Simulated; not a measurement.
# SnS2 (I-42d): the dielectric response by several routes

Aim: the electronic dielectric constant of SnS2 (I-42d) by perturbation theory, a sum over states and the RPA step of G0W0.

Method: linear response on LDA, plane waves, PAW.

## 1. The structure

It takes space group I-42d (No. 122, tetragonal). Conventional cell: a = 5.926 Å, b = 5.926 Å, c = 9.822 Å, α = 90.00°, β = 90.00°, γ = 90.00°. Sn has 4 S at 2.41 Å nearest. S has 2 Sn at 2.41 Å nearest. Farther neighbours and most contacts between anions are not listed.

The cell and positions are those that the Materials Project relaxed with its own functionals (PBE, PBE+U or r2SCAN), kept fixed. This is not the form that SnS2 usually takes at ambient conditions.

## 2. Response to a homogeneous field

ε∞ sets how strongly the crystal screens. Perturbation theory gives it with local fields and without a sum over empty bands.

This step: dielectric response by perturbation theory, LDA, plane waves, PAW; PAW set soft_1.

The input, input.yaml:

```yaml
crystal:
  lattice:
    - [-2.9632485248, 2.9632485248, 4.9111193577]
    - [2.9632485248, -2.9632485248, 4.9111193577]
    - [2.9632485248, 2.9632485248, -4.9111193577]
  atoms:
    - { symbol: Sn, position: [0.75, 0.25, 0.5] }
    - { symbol: Sn, position: [0.0, 0.0, 0.0] }
    - { symbol: S, position: [0.875, 0.880262, 0.505262] }
    - { symbol: S, position: [0.119738, 0.625, 0.994738] }
    - { symbol: S, position: [0.375, 0.369738, 0.494738] }
    - { symbol: S, position: [0.630262, 0.125, 0.005262] }
kpoints:
  mp_grid: { grid: [6, 6, 6] }
hamiltonian:
  xc: lda
  pseudopotentials: { kind: paw, paw: { folder: soft_1 }, xc_functional: pbe }
scf:
  occupations: { method: fixed }
dielectric: {}
```

On the command line:

```
dft run input.yaml --threads 2 --pin off --max-ram 73728MiB --backend cuda --events-out ev --progress --plain --runs-dir out --devices 1 --max-vram 13GiB
```

Numbers of over 12 decimals in the logs are rounded to 6 here.

Output:

```text
GPUs: using 1 of 1 available (devices: 1).
Engine: dft, x86_64-unknown-linux-gnu
Pseudopotentials: kind: paw
Pseudopotential: Sn, paw, valence charge 14, recommended cutoff 420 eV (normal), soft_1/Sn.paw
Pseudopotential: S, paw, valence charge 6, recommended cutoff 420 eV (normal), soft_1/S.paw
Functional definition: SPW92
  exchange = slater_x
  correlation = pw_c
device memory: the entry about to start is reckoned to put 2.2 GiB on a device that reports 28.9 GiB free (of which the cap on the GPU budget leaves the run 13.0 GiB)
GPU FFT provider: cuFFT
GPU libraries: cuBLAS 13.8.2, cuFFT 12.4.0, cuSOLVER 12.3.4
Crystal: 6 atoms, lattice volume = 172.495 Å³
Basis set: ecut = 420 eV, 3365 PW (Γ), exchange–correlation on 96×96×96 points (8 copies of the dense FFT grid, shifted against one another)
Bands: 32, of which v1, the nominal top of the filled ones, is band 26 counted from 1 (25 counted from 0)
Symmetry: 8 space group operations
k-points: 112 of 216 (irreducible under 1 space group operation, time reversal used)
Non-local potential: Sn, projectors of the file, l = 0: 2, l = 1: 2, l = 2: 2, l = 3: 1
Non-local potential: S, projectors of the file, l = 0: 2, l = 1: 2, l = 2: 1
PAW form: soft (Blöchl's): semilocal exchange-correlation on the pseudo side does not see the compensation charge
PAW frozen core: Sn, regenerated for the run's functional, and the local potential with it (the file was generated under x = pbe(κ = 0.804, μ = 0.219515), c = pbe(β = 0.066725))
PAW frozen core: S, regenerated for the run's functional, and the local potential with it (the file was generated under x = pbe(κ = 0.804, μ = 0.219515), c = pbe(β = 0.066725))
PAW one-centre angular grid: Sn, 590 points (default); XC on 64 Gauss nodes
PAW one-centre angular grid: S, 110 points (default); XC on 64 Gauss nodes
Initial density: superposition of atomic densities (chi_scale 0.1, normalization cell, long waves kept (reshape's long-wave potential 0.02 eV rms))
Initial wavefunctions: pseudopotential atomic-orbital guess
GPU buffer pool allocated for 110592 grid points (all kernels)
GPU transforms: local potential and band sums: pruned to the plane-wave sphere, on 45×45×45
Functional: x = slater, c = lda
SCF iter   1: F=—  HF=-15239.300202 eV  |F-HF|=—  |Δ(HF+E_count)|=         —  Δρ=2.84e-2  dr2=1.44e0  ethr=3.10e-3  ⟨swp⟩=5.1  Hψ=14981  notcnv=0  defer=251
preconditioner: auto → Resta (q_TF=auto, 2.234 Å⁻¹)  ε∞=4.2  [insulator: Δε(μ)=1.842 eV  Ē_g=8.958 eV  n_scr=34 (ndim 8)  ℏωp=16.0 eV  f_vac=0.012  ε∞_Penn≈4.2]
SCF iter   2: F=—  HF=-15238.914165 eV  |F-HF|=—  |Δ(HF+E_count)|=   3.86e-1  Δρ=1.51e-2  dr2=3.87e-1  ethr=2.76e-3  ⟨swp⟩=2.0  Hψ=4686  notcnv=0  defer=415
SCF iter   3: F=—  HF=-15238.807360 eV  |F-HF|=—  |Δ(HF+E_count)|=   1.07e-1  Δρ=2.39e-3  dr2=1.36e-2  ethr=7.44e-4  ⟨swp⟩=2.8  Hψ=5063  notcnv=0  defer=448
SCF iter   4: F=—  HF=-15238.806524 eV  |F-HF|=—  |Δ(HF+E_count)|=   8.36e-4  Δρ=7.78e-4  dr2=1.20e-3  ethr=2.62e-5  ⟨swp⟩=2.9  Hψ=5673  notcnv=0  defer=448
SCF iter   5: F=—  HF=-15238.806927 eV  |F-HF|=—  |Δ(HF+E_count)|=   4.02e-4  Δρ=2.72e-4  dr2=1.22e-4  ethr=2.30e-6  ⟨swp⟩=2.0  Hψ=6557  notcnv=0  defer=448
SCF iter   6: F=—  HF=-15238.806917 eV  |F-HF|=—  |Δ(HF+E_count)|=   1.01e-5  Δρ=7.58e-5  dr2=1.43e-5  ethr=2.34e-7  ⟨swp⟩=2.0  Hψ=5944  notcnv=0  defer=448
SCF iter   7: F=—  HF=-15238.806921 eV  |F-HF|=—  |Δ(HF+E_count)|=   4.28e-6  Δρ=2.16e-5  dr2=1.10e-6  ethr=2.75e-8  ⟨swp⟩=2.5  Hψ=6167  notcnv=0  defer=262
SCF iter   8: F=—  HF=-15238.806998 eV  |F-HF|=—  |Δ(HF+E_count)|=   7.70e-5  Δρ=3.90e-6  dr2=3.13e-8  ethr=2.12e-9  ⟨swp⟩=2.0  Hψ=6437  notcnv=0  defer=170
SCF iter   9: F=—  HF=-15238.806998 eV  |F-HF|=—  |Δ(HF+E_count)|=   1.26e-8  Δρ=6.07e-7  dr2=8.91e-10  ethr=6.02e-11  ⟨swp⟩=2.2  Hψ=4902  notcnv=0  defer=170
SCF iter  10: F=-15238.806998 eV  HF=-15238.806998 eV  |F-HF|=1.09e-11  |Δ(HF+E_count)|=  4.89e-10  Δρ=1.22e-7  dr2=3.88e-11  ethr=1.00e-12  ⟨swp⟩=13.2  Hψ=16935  notcnv=0
SCF 1 converged in 10 iterations: F = -15238.806998 eV  dr2 = 3.88e-11
  greatest PAW one-centre occupation: 0.993 electrons in one spin orbital (limit 2), on the Sn atom at site 1 (counted from 0), in its partial waves of l = 2
the response reads at least the filled bands of the reference SCF and the lowest empty band at each k-point, and that SCF's band table does not vouch for those bands. The notice of the band table in this run's record says why
device memory: the entry about to start is reckoned to put 0.8 GiB on a device that reports 27.9 GiB free (of which the cap on the GPU budget leaves the run 12.8 GiB)
NSCF: frozen V_eff on 1 k-points
device memory: the entry about to start is reckoned to put 0.8 GiB on a device that reports 27.9 GiB free (of which the cap on the GPU budget leaves the run 12.8 GiB)
NSCF: frozen V_eff on 1 k-points
device memory: the entry about to start is reckoned to put 0.8 GiB on a device that reports 27.9 GiB free (of which the cap on the GPU budget leaves the run 12.8 GiB)
NSCF: frozen V_eff on 1 k-points
device memory: the entry about to start is reckoned to put 0.8 GiB on a device that reports 28.9 GiB free (of which the cap on the GPU budget leaves the run 12.8 GiB)
NSCF: frozen V_eff on 1 k-points
device memory: the entry about to start is reckoned to put 0.1 GiB (of the 0.3 GiB reckoned in all, the device holds 0.2 GiB already) on a device that reports 28.9 GiB free (of which the cap on the GPU budget leaves the run 12.8 GiB)
device memory: the entry about to start is reckoned to put 2.4 GiB (of the 2.6 GiB reckoned in all, the device holds 0.2 GiB already) on a device that reports 28.9 GiB free (of which the cap on the GPU budget leaves the run 12.8 GiB)
DFPT response loops at Γ: preconditioner auto → Resta (q_TF=auto, 2.234 Å⁻¹)  ε∞=5.9 (no band partly filled); β = 1.00, the filter's whole step (`scf.mixing.beta` (0.50) is not read by the response loops at its default; to damp them type it under 1.00, their step now; it binds the ground state too); Broyden in place of MSR1
── the response to a field inside a basis, on 6×6×6 k-points: an SCF that follows is theirs, and a resumed run solves both again ──
device memory: the entry about to start is reckoned to put 0.4 GiB on a device that reports 43.8 GiB free (of which the cap on the GPU budget leaves the run 12.8 GiB)
GPU FFT provider: cuFFT
GPU libraries: cuBLAS 13.8.2, cuFFT 12.4.0, cuSOLVER 12.3.4
Bands: 27, of which v1, the nominal top of the filled ones, is band 26 counted from 1 (25 counted from 0)
k-points: 28 of 216 (time reversal used)
Initial density: handed on by an earlier stage of this run
Initial wavefunctions: pseudopotential atomic-orbital guess (no wavefunctions were taken with the density)
GPU buffer pool allocated for 110592 grid points (all kernels)
GPU transforms: band sums: pruned to the plane-wave sphere, on 45×45×45
Eigensolver: Dense (28 Hₖ)
SCF iter   1: F=—  HF=-15238.750013 eV  |F-HF|=—  |Δ(HF+E_count)|=         —  Δρ=1.39e-4  dr2=1.09e-5  ethr=1.00e-1
preconditioner: auto → Resta (q_TF=auto, 2.234 Å⁻¹)  ε∞=5.8  [insulator: Δε(μ)=1.936 eV  Ē_g=7.269 eV  n_scr=34 (ndim 8)  ℏωp=16.0 eV  f_vac=0.043  ε∞_Penn≈5.8]
SCF iter   2: F=—  HF=-15238.750015 eV  |F-HF|=—  |Δ(HF+E_count)|=   1.92e-6  Δρ=7.45e-5  dr2=3.70e-6  ethr=2.09e-8
SCF iter   3: F=—  HF=-15238.750016 eV  |F-HF|=—  |Δ(HF+E_count)|=   8.48e-7  Δρ=6.61e-6  dr2=1.21e-7  ethr=7.11e-9
SCF iter   4: F=-15238.750016 eV  HF=-15238.750016 eV  |F-HF|=3.38e-9  |Δ(HF+E_count)|=   1.11e-8  Δρ=2.13e-6  dr2=9.81e-9  ethr=2.33e-10
SCF 1 converged in 4 iterations: F = -15238.750016 eV  dr2 = 9.81e-9
device memory: the entry about to start is reckoned to put 0.1 GiB (of the 0.2 GiB reckoned in all, the device holds 0.1 GiB already) on a device that reports 37.7 GiB free (of which the cap on the GPU budget leaves the run 12.7 GiB)
device memory: the entry about to start is reckoned to put 2.2 GiB on a device that reports 38.1 GiB free (of which the cap on the GPU budget leaves the run 12.6 GiB)
DFPT response loops at Γ: preconditioner auto → Resta (q_TF=auto, 2.234 Å⁻¹)  ε∞=5.6 (no band partly filled); β = 1.00, the filter's whole step (`scf.mixing.beta` (0.50) is not read by the response loops at its default; to damp them type it under 1.00, their step now; it binds the ground state too); Broyden in place of MSR1
SCF converged after 10 iterations
Free energy (F): -15238.806998 eV
Harris-Foulkes:  -15238.806998 eV  (|F-HF|=1.09e-11)
Internal energy: -15238.806998 eV  (E = F + TS)
E sigma→0 (E₀):  -15238.806998 eV
Fermi energy:    3.549811 eV
--- Per-component energies (eV) ---
  E_band       = -387.634501
  E_kinetic    = 756.806816
  E_local      = -3917.705048  (includes V_loc(G=0)·N_el)
  E_nonlocal   = 442.928680
  E_hartree    = 1757.695081
  E_xc         = -597.799495
  E_vxc        = -487.825630  (∫ρ·V_xc dr)
  E_paw        = -10761.955606  (= ΣΔE_a)
  E_vpaw       = -697.230236  (= ΣTr[D̂ρ^β])
  E_aug_tail   = 0.000562  (compensation charges beyond the density's cutoff)
  E_ewald      = -2920.240559
  E_core_change = 1.462573  (= ΣΔE_core)
  E_smearing   = -0.000000  (= −TS)
  E_closure    = -0.000000  (closes the sum)
  Σ components = -15238.806998   (vs F -15238.806998, Δ=0.00e0)
--- Band table (eV; the first three rows and the last of 112) ---
  k-point 0: bands = [... 22 lower, 2.1498, 3.2845, 3.2845, 3.5498, 5.2631, 6.4727, 6.7025, 8.6521, ... 2 higher]
  k-point 1: bands = [... 22 lower, 2.3395, 2.8861, 3.2471, 3.3331, 5.7540, 6.5155, 7.1337, 8.3873, ... 2 higher]
  k-point 2: bands = [... 22 lower, 2.7066, 2.9044, 3.1253, 3.2751, 6.0385, 6.3088, 7.5892, 8.1974, ... 2 higher]
  k-point 111: bands = [... 22 lower, 2.0805, 2.0805, 3.1744, 3.1744, 6.0710, 6.0710, 6.8145, 6.8145, ... 2 higher]
--- Dielectric response (ions clamped): 3 representative field directions + reference, inside a basis on a mesh of 216 k-points (Σ response iterations 18) ---
  ε∞ (high-frequency dielectric tensor):
        5.612000     0.000000    -0.000000
        0.000000     5.612000     0.000000
       -0.000000     0.000000     6.040363
  Born effective charges Z* (e; rows j = field, columns β = displacement):
    site 0:
         3.00432    1.18275    0.00000
        -1.18275    3.00432    0.00000
        -0.00000    0.00000    3.40469
    site 1:
         3.00432   -1.18275   -0.00000
         1.18275    3.00432    0.00000
        -0.00000   -0.00000    3.40469
    site 2:
        -1.00442    0.00000    0.00000
         0.00000   -1.99990    0.77588
        -0.00000    0.82999   -1.70234
    site 3:
        -1.99990   -0.00000   -0.77588
        -0.00000   -1.00442   -0.00000
        -0.82999   -0.00000   -1.70234
    site 4:
        -1.00442    0.00000   -0.00000
         0.00000   -1.99990   -0.77588
        -0.00000   -0.82999   -1.70234
    site 5:
        -1.99990    0.00000    0.77588
         0.00000   -1.00442   -0.00000
         0.82999   -0.00000   -1.70234
  Z* charge neutrality: 1.225e-2 e pre-enforcement
  solved inside a basis spanned on kpoints, on 6×6×6 k-points, its susceptibility summed on 10×10×10: ε∞ is read to err by 2.4e-2, Z* by 2.1e-2 e (field_mesh: kpoints solves on kpoints); Z* is corrected for what the basis lacks
```

Run time: 77 s. Hardware: 1 × NVIDIA H100 80GB HBM3 (shared by 6 runs) with 2 threads of AMD EPYC 7R13 (Zen 3), shared host; peak memory 2.9 GiB.

In the SCF lines HF is the Harris–Foulkes energy and dr2 the Hartree energy of the density residual, in eV; the loop may stop once dr2 is under the threshold and the program's other checks hold. Hψ counts applications of the Hamiltonian.

This step gave:

```yaml
stated_error_of_eps_infinity: 0.024
```

One over ε∞ averages 0.17, somewhat under the quarter of exact exchange in PBE0.

High-frequency dielectric tensor:

```
5.61 0.00 0.00
0.00 5.61 0.00
0.00 0.00 6.04
```

Born effective charge (e), principal values of the symmetric part by kind of site:

```tsv
atom	atoms with these values	low	middle	high	mean
Sn1	2	3.00	3.00	3.40	3.14
S3	4	-2.67	-1.03	-1.00	-1.57
```

In full for Sn1:

```
 3.00  1.18  0.00
-1.18  3.00  0.00
 0.00  0.00  3.40
```

## 3. Independent-particle spectrum

The independent-particle spectrum shows where the oscillator strength lies, before excitons and local fields.

This step: independent-particle optics on LDA, plane waves, PAW; PAW set soft_1.

Changes to input.yaml since step 2:

```diff
@@ -19,2 +19,4 @@
   occupations: { method: fixed }
-dielectric: {}
+  n_extra_bands: 118
+output:
+  optics: { e_range: [0, 25], de: 0.1, sigma: 0.2 }
```

Output:

```text
[...]
GPUs: using 1 of 1 available (devices: 1).
[...]
GPU FFT provider: cuFFT
GPU libraries: cuBLAS 13.8.2, cuFFT 12.4.0, cuSOLVER 12.3.4
Crystal: 6 atoms, lattice volume = 172.495 Å³
Basis set: ecut = 420 eV, 3365 PW (Γ)
Bands: 144, of which v1, the nominal top of the filled ones, is band 26 counted from 1 (25 counted from 0)
Symmetry: 8 space group operations
[...]
k-points: 30 of 216 (time reversal used)
[...]
GPU buffer pool allocated for 91125 grid points (all kernels)
[...]
SCF iter   1: F=—  HF=-15239.301631 eV  |F-HF|=—  |Δ(HF+E_count)|=         —  Δρ=2.84e-2  dr2=1.44e0  ethr=3.10e-3  ⟨swp⟩=4.9  Hψ=15306  notcnv=0  defer=3480
[...]
SCF iter  10: F=-15238.806998 eV  HF=-15238.806998 eV  |F-HF|=7.28e-12  |Δ(HF+E_count)|=  3.27e-11  Δρ=3.35e-8  dr2=1.74e-12  ethr=1.00e-12  ⟨swp⟩=19.7  Hψ=47724  notcnv=0
SCF 1 converged in 10 iterations: F = -15238.806998 eV  dr2 = 1.74e-12
[...]
Optics k sum: 0 of 30 k-points
Optics k sum: 2 of 30 k-points
[...]
Optics k sum: 30 of 30 k-points
[...]
SCF converged after 10 iterations
Free energy (F): -15238.806998 eV
[...]
Internal energy: -15238.806998 eV  (E = F + TS)
E sigma→0 (E₀):  -15238.806998 eV
Fermi energy:    3.549810 eV
[...]
--- Band table (eV; the first three rows and the last of 30) ---
  k-point 0: bands = [... 22 lower, 2.1498, 3.2845, 3.2845, 3.5498, 5.2631, 6.4727, 6.7025, 8.6521, ... 114 higher]
  k-point 1: bands = [... 22 lower, 2.3395, 2.8861, 3.2471, 3.3331, 5.7540, 6.5155, 7.1337, 8.3873, ... 114 higher]
  k-point 2: bands = [... 22 lower, 2.7065, 2.9044, 3.1253, 3.2751, 6.0385, 6.3088, 7.5892, 8.1974, ... 114 higher]
  k-point 29: bands = [... 22 lower, 2.0805, 2.0805, 3.1744, 3.1744, 6.0710, 6.0710, 6.8145, 6.8145, ... 114 higher]
```

Run time: 26 s. Hardware: 1 × NVIDIA H100 80GB HBM3 (shared by 6 runs) with 2 threads; peak memory 2.1 GiB; 35 s of CPU time.

Numbers from this step:

* ε∞ without local fields (xx, yy, zz): 7.071, 7.071, 6.648
* electrons in the f-sum (xx, yy, zz): 45.54, 45.54, 45.50
* bands in the explicit sum (the static value is completed to all bands): 144

The sum gives ε∞ = 7.07 and 6.65 without local fields.

The ε₂ has structure finer than the step of the table below, so its rows give means over 1 eV, whole bins alone (the curve runs from 0 to 25 eV). Peaks (eV: height): xx=yy 2.7: 6.31, 5.0: 11.1; zz 3.1: 6.32, 4.9: 10.9, 6.6: 5.68, 11.0: 3.79.

Independent particles, no local fields, Gaussian width 0.2 eV. ε₂ against photon energy; means over each step:

```tsv
photon energy (eV)	xx=yy	zz
1	4.6e-5	0.00258
2	1.03	1.52
3	4.95	5.29
4	6.08	4.88
5	9.66	8.32
6	8.19	4.54
7	5.96	4.92
8	4.30	4.41
9	3.33	3.86
10	2.07	2.54
11	1.60	3.10
12	1.14	1.58
13	0.818	0.852
14	0.741	0.683
15	0.548	0.567
16	0.373	0.439
17	0.277	0.308
18	0.216	0.220
19	0.171	0.197
20	0.121	0.160
21	0.0883	0.104
22	0.0730	0.0620
23	0.0899	0.0710
24	0.0950	0.0732
```

(Part 1 of 2 ends here.)

[Paths, hosts, dates, memory and timing lines, banners, echoed tables and standing remarks are left out of the program output.]

[Logs are printed without paths, hosts, clocks, repeated set-up lines and the standing remarks that a program may print on its own settings, such as how far it seeks lower states.]

[Runs of the session that timed out or met a known fault of the program may be left out.]

[Cells called generated may have been cut or substituted from an entry of the Crystallography Open Database or the Materials Project.]

[Hosts, paths, dates, database ids (printed as entryN), source tags and the programs' standing remarks are cut or masked in the printed files.]
